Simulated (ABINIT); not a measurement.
# FeAs2 (Lollingite): one start, several treatments of the self-energy

How much does the gap of FeAs2 (Lollingite) depend on the approximation to the self-energy?

Calculated with ABINIT 10.8.3; LDA and many-body steps on it, plane waves.

**Experimental background.**

- Gap 200 meV: transport activation gap from resistivity above 200 K; electrical resistivity, thermal activation fit; bulk crystal (single crystal grown by chemical vapor transport) (“Highly Dispersive Electron Relaxation and Colossal Thermoelectricity in the Correlated Semiconductor FeSb2”, 2013, arxiv:1309.3048).

Most raw output is cut from this account.

### Step 1. The starting structure

It takes space group Pnnm (No. 58, orthorhombic). The conventional cell has a = 5.301 Å, b = 5.986 Å, c = 2.882 Å, α = 90.00°, β = 90.00°, γ = 90.00°. Nearest to Fe lie 6 As at 2.36 to 2.39 Å. Nearest to As lie 3 Fe at 2.36 to 2.39 Å and 1 As at 2.49 Å. Farther neighbours are not listed.

The cell and positions come from the Crystallography Open Database and are kept as given unless a step says otherwise.

### Step 2. Empty states on the mesh, 2×2×4 mesh, 300 bands

This step: ABINIT 10.8.3; DFT, LDA, plane waves, norm-conserving pseudopotentials.

The sums over transitions need many empty states on a uniform mesh; this step solves for them.

The input, run.abi:

```
acell 3*1.0 Angstrom
rprim 
  5.301200000000 0.000000000000 0.000000000000
  0.000000000000 5.985800000000 0.000000000000
  0.000000000000 0.000000000000 2.882200000000
ntypat 2
znucl 26 33
natom 6
typat 1 1 2 2 2 2
xred 
  0.000000000000 0.000000000000 -0.000000000000
  0.500000000000 0.500000000000 0.500000000000
  0.176300000000 0.362400000000 -0.000000000000
  0.823700000000 0.637600000000 -0.000000000000
  0.676300000000 0.137600000000 0.500000000000
  0.323700000000 0.862400000000 0.500000000000
pp_dirpath "pseudos"
pseudos "Fe.upf, As.upf"
ecut 65
ngkpt 2 2 4
nshiftk 1
shiftk 0 0 0
kptopt 1
chksymbreak 0
iscf -2
irdden 1
istwfk *1
nband 300
nbdbuf 26
tolwfr 1e-09
nstep 60
prtvol 0
indata_prefix "in"
outdata_prefix "out"
tmpdata_prefix "tmp"
```

Started as:

```bash
> OMP_NUM_THREADS=1 mpirun -n 8 abinit run.abi > log
```

Elapsed: 8.8 min, on 8 MPI ranks of Arm Neoverse V2, shared host; peak memory 1.9 GiB.

Numbers from this step:

| Item | Value |
| --- | --- |
| gap | 0.2727 eV |
| k of the valence top | 0, 0.5, 0.25 |
| k of the conduction bottom | 0, 0, 0.25 |
| least direct gap | 0.5777 eV |
| k points computed | 12 |
| lowest point of the top converged band, above the valence top | 87.7548 eV |

On this mesh the gap is 0.273 eV.

The density comes from a self-consistent run that is not shown.

### Step 3. Screening, 2×2×4 mesh, 148 bands, screening to 141.5 eV

The RPA dielectric matrix is built and inverted for each q.

This step: RPA screening on LDA, plane waves, norm-conserving pseudopotentials.

run.abi, as its differences from that of step 2:

```diff
@@ -24,10 +24,11 @@
 chksymbreak 0
-iscf -2
-irdden 1
 istwfk *1
-nband 300
-nbdbuf 26
-tolwfr 1e-09
-nstep 60
-prtvol 0
+occopt 1
+irdwfk 1
+optdriver 3
+nband 148
+ecuteps 5.2
+inclvkb 2
+awtr 1
+symchi 1
 indata_prefix "in"
@@ -35 +36,2 @@
 tmpdata_prefix "tmp"
+gwmem 10
```

The job ended after 5.2 min (8 MPI ranks; peak memory 3.3 GiB).

This step gave:

| Item | Value |
| --- | --- |
| ε∞ with local fields, on this mesh, along the program's q direction | 26.87 |
| the same without local fields | 27.89 |
| plasma frequency | 43.24 eV |
| plane waves in the screening matrix | 345 |

Local fields lower ε∞ by 4 %. On a Γ-centred mesh this coarse the value itself is usually too large, while a short band sum pulls it down.

### Step 4. G0W0, Godby-Needs plasmon pole

The self-energy is evaluated for the states that the input lists, and the levels follow from it, in one-shot runs by the linearised quasiparticle equation.

This step: G0W0 on LDA, plane waves, norm-conserving pseudopotentials.

run.abi, as its differences from that of step 3:

```diff
@@ -27,8 +27,21 @@
 irdwfk 1
-optdriver 3
+optdriver 4
 nband 148
+gwcalctyp 0
+ecutsigx 65
+symsigma 1
+nkptgw 4
+kptgw 
+  0.0000000000 0.5000000000 0.2500000000
+  0.0000000000 0.0000000000 0.2500000000
+  0.5000000000 0.5000000000 0.5000000000
+  0.0000000000 0.0000000000 0.0000000000
+bdgw 
+  61 64
+  61 64
+  61 64
+  61 64
 ecuteps 5.2
-inclvkb 2
-awtr 1
-symchi 1
+irdscr 1
+ppmodel 1
 indata_prefix "in"
```

Wall time 36 s (8 MPI ranks); peak memory 2.6 GiB; 4.8 min of CPU time.

Numbers from this step:

| Item | Value |
| --- | --- |
| G0W0 gap on the mesh | 0.3500 eV |
| starting gap on the mesh | 0.2727 eV |
| k of the valence top | 0, 0, 0 |
| k of the conduction bottom | 0, 0, 0.25 |
| Z at the valence top | 0.703 |
| Z at the conduction bottom | 0.722 |
| least direct G0W0 gap on the computed points | 0.7370 eV |

The gap on the mesh goes from 0.27 eV to 0.35 eV, a correction of +0.08 eV.

### Step 5. G0W0, Hybertsen-Louie plasmon pole

run.abi, as its differences from that of step 4:

```diff
@@ -45,3 +45,3 @@
 irdscr 1
-ppmodel 1
+ppmodel 2
 indata_prefix "in"
```

The job ended after 36 s (8 MPI ranks; peak memory 2.5 GiB).

Numbers from this step:

| Property | Result |
| --- | --- |
| G0W0 gap on the mesh | 0.7410 eV |
| starting gap on the mesh | 0.2727 eV |
| k of the valence top | 0, 0, 0 |
| k of the conduction bottom | 0, 0, 0.25 |
| Z at the valence top | 0.844 |
| Z at the conduction bottom | 0.851 |
| least direct G0W0 gap on the computed points | 0.7900 eV |

Against G0W0 in ABINIT (2×2×4 mesh, 148 bands, screening to 141.5 eV, Godby-Needs plasmon pole), the gap moves by +0.391 eV.

### Step 6. G0W0, Engel-Farid plasmon pole

run.abi, as its differences from that of step 5:

```diff
@@ -45,3 +45,3 @@
 irdscr 1
-ppmodel 2
+ppmodel 4
 indata_prefix "in"
```

Run time: 26 s. Hardware: 8 MPI ranks; peak memory 2.3 GiB; 3.4 min of CPU time.

Numbers from this step:

* G0W0 gap on the mesh: 0.3390 eV
* starting gap on the mesh: 0.2727 eV
* k of the valence top: 0, 0, 0
* k of the conduction bottom: 0, 0, 0.25
* least direct G0W0 gap on the computed points: 0.7650 eV

Against G0W0 in ABINIT (2×2×4 mesh, 148 bands, screening to 141.5 eV, Godby-Needs plasmon pole), the gap moves by −0.011 eV.

### Step 7. One-shot Hartree-Fock

This step: one-shot Hartree-Fock on LDA, plane waves, norm-conserving pseudopotentials.

run.abi, as its differences from that of step 6:

```diff
@@ -28,4 +28,4 @@
 optdriver 4
-nband 148
-gwcalctyp 0
+nband 66
+gwcalctyp 5
 ecutsigx 65
@@ -43,5 +43,4 @@
   61 64
-ecuteps 5.2
-irdscr 1
-ppmodel 4
+ixc_sigma 40
+fftgw 31
 indata_prefix "in"
@@ -49,2 +48 @@
 tmpdata_prefix "tmp"
-gwmem 10
```

The job ended after 12 s (8 MPI ranks; peak memory 6.9 GiB).

Numbers from this step:

```yaml
quasiparticle_gap_on_the_mesh: 4.603 eV
starting_gap_on_the_mesh: 0.2727 eV
k_of_the_valence_top: 0, 0, 0.25
k_of_the_conduction_bottom: 0, 0, 0.25
least_direct_quasiparticle_gap_on_the_computed_points: 4.603 eV
```

Against G0W0 in ABINIT (2×2×4 mesh, 148 bands, screening to 141.5 eV, Godby-Needs plasmon pole), the gap moves by +4.253 eV.

### Step 8. Screening, 2×2×4 mesh, 148 bands, screening to 141.5 eV

This step: RPA screening on LDA, plane waves, norm-conserving pseudopotentials.

run.abi, as its differences from that of step 7:

```diff
@@ -27,20 +27,13 @@
 irdwfk 1
-optdriver 4
-nband 66
-gwcalctyp 5
-ecutsigx 65
-symsigma 1
-nkptgw 4
-kptgw 
-  0.0000000000 0.5000000000 0.2500000000
-  0.0000000000 0.0000000000 0.2500000000
-  0.5000000000 0.5000000000 0.5000000000
-  0.0000000000 0.0000000000 0.0000000000
-bdgw 
-  61 64
-  61 64
-  61 64
-  61 64
-ixc_sigma 40
-fftgw 31
+optdriver 3
+nband 148
+ecuteps 5.2
+inclvkb 2
+awtr 1
+symchi 1
+gwcalctyp 2
+nfreqre 16
+freqremax 40 eV
+nfreqim 8
+spmeth 0
 indata_prefix "in"
@@ -48 +41,2 @@
 tmpdata_prefix "tmp"
+gwmem 10
```

Elapsed: 11 min, on 8 MPI ranks; peak memory 3.6 GiB; 1.5 h of CPU time.

This step gave:

```
ε∞ with local fields, on this mesh, along the program's q direction : 26.87
the same without local fields                                       : 27.89
plasma frequency                                                    : 43.24 eV
plane waves in the screening matrix                                 : 345
```

### Step 9. G0W0, contour deformation

This step: G0W0 on LDA, plane waves, norm-conserving pseudopotentials.

run.abi, as its differences from that of step 8:

```diff
@@ -27,13 +27,21 @@
 irdwfk 1
-optdriver 3
+optdriver 4
 nband 148
+gwcalctyp 2
+ecutsigx 65
+symsigma 1
+nkptgw 4
+kptgw 
+  0.0000000000 0.5000000000 0.2500000000
+  0.0000000000 0.0000000000 0.2500000000
+  0.5000000000 0.5000000000 0.5000000000
+  0.0000000000 0.0000000000 0.0000000000
+bdgw 
+  61 64
+  61 64
+  61 64
+  61 64
 ecuteps 5.2
-inclvkb 2
-awtr 1
-symchi 1
-gwcalctyp 2
-nfreqre 16
-freqremax 40 eV
-nfreqim 8
-spmeth 0
+irdscr 1
+gwmem 00
 indata_prefix "in"
@@ -41,2 +49 @@
 tmpdata_prefix "tmp"
-gwmem 10
```

Run time: 32 s. Hardware: 8 MPI ranks; peak memory 1.9 GiB.

Numbers from this step:

| Quantity | Value |
| --- | --- |
| G0W0 gap on the mesh | 0.3550 eV |
| starting gap on the mesh | 0.2727 eV |
| k of the valence top | 0, 0, 0 |
| k of the conduction bottom | 0, 0, 0.25 |
| least direct G0W0 gap on the computed points | 0.6930 eV |

Against G0W0 in ABINIT (2×2×4 mesh, 148 bands, screening to 141.5 eV, Godby-Needs plasmon pole), the gap moves by +0.005 eV.

### Step 10. The runs together

Times are wall times on 8 MPI ranks of Arm Neoverse V2, shared host, good to a factor of about two. A run's time includes the screening step that it read.

```csv
run,mesh,bands,screening cutoff (eV),DFT gap (eV),gap on the mesh (eV),direct (eV),ε∞ used,time
"G0W0, Godby-Needs plasmon pole",2×2×4,148,141.5,0.273,0.350,0.737,26.87,5.8 min
"G0W0, Hybertsen-Louie plasmon pole",2×2×4,148,141.5,0.273,0.741,0.790,26.87,5.8 min
"G0W0, Engel-Farid plasmon pole",2×2×4,148,141.5,0.273,0.339,0.765,26.87,5.7 min
one-shot Hartree-Fock,2×2×4,-,-,0.273,4.603,4.603,-,12 s
"G0W0, contour deformation",2×2×4,148,141.5,0.273,0.355,0.693,26.87,12 min
```

### Step 11. Outcome

| Property | Result |
| --- | --- |
| G0W0, Godby-Needs plasmon pole | 0.350 eV |
| G0W0, Hybertsen-Louie plasmon pole | 0.741 eV |
| G0W0, Engel-Farid plasmon pole | 0.339 eV |
| one-shot Hartree-Fock | 4.603 eV |
| G0W0, contour deformation | 0.355 eV |
| known limits | not at the basis limit; mesh may overstate the screening; no spin polarisation; d states lean on the start; no spin-orbit coupling; coarse k mesh |

G0W0, Hybertsen-Louie plasmon pole: +0.391 eV against G0W0, Godby-Needs plasmon pole. G0W0, Engel-Farid plasmon pole: −0.011 eV against G0W0, Godby-Needs plasmon pole. One-shot Hartree-Fock: +4.253 eV against G0W0, Godby-Needs plasmon pole. G0W0, contour deformation: +0.005 eV against G0W0, Godby-Needs plasmon pole. Bare exchange alone opens the gap to 4.60 eV; against G0W0, correlation takes back 4.25 eV. Against experiment, by G0W0, Godby-Needs plasmon pole: the gap of 0.35 eV lies +0.15 eV from the measured 200 meV (transport, 2013). These are gaps on the mesh, at modest bands and cutoff. The calculation has static nuclei and no excitons; a measured gap holds zero-point and thermal motion, which mostly lowers it. Bands and cutoff are finite, so the gap is not at the basis limit. The miss can reach some tenths of an eV and take either sign; the mesh is an error of its own. The 2×2×4 mesh is coarse for this cell, which bears on the long-range parts of exchange and screening. For the LDA start: The RPA ε∞ on this mesh reaches over 25; with a narrow direct gap a coarse mesh can overstate it, and the correction is then too small. The runs have no spin polarisation. For a closed low-spin shell that is the natural state; where a d or f shell is open it is a constraint, and the gap is then not the crystal's own. With d states at the gap, one-shot GW leans hard on its start. The many-body steps are scalar-relativistic: spin-orbit coupling is not in them.

[Paths, hosts, dates, memory and timing lines, banners, echoed tables and standing remarks are left out of the program output.]

[Logs are printed without paths, hosts, clocks, repeated set-up lines and the standing remarks that a program may print on its own settings, such as how far it seeks lower states.]

[Runs of the session that timed out or met a known fault of the program may be left out.]

[Hosts, paths, dates, database ids (printed as entryN), source tags and the programs' standing remarks are cut or masked in the printed files.]

[G0W0 gaps are taken among the corrected bands and points alone; a level outside them can change the order at an edge.]

[Where the unnamed code stands beside ABINIT at settings called matched, ABINIT's density can come from a denser mesh and the files from another edition; pairs whose starting gaps differed by over 0.03 eV were left out, so agreement reads better than it is.]
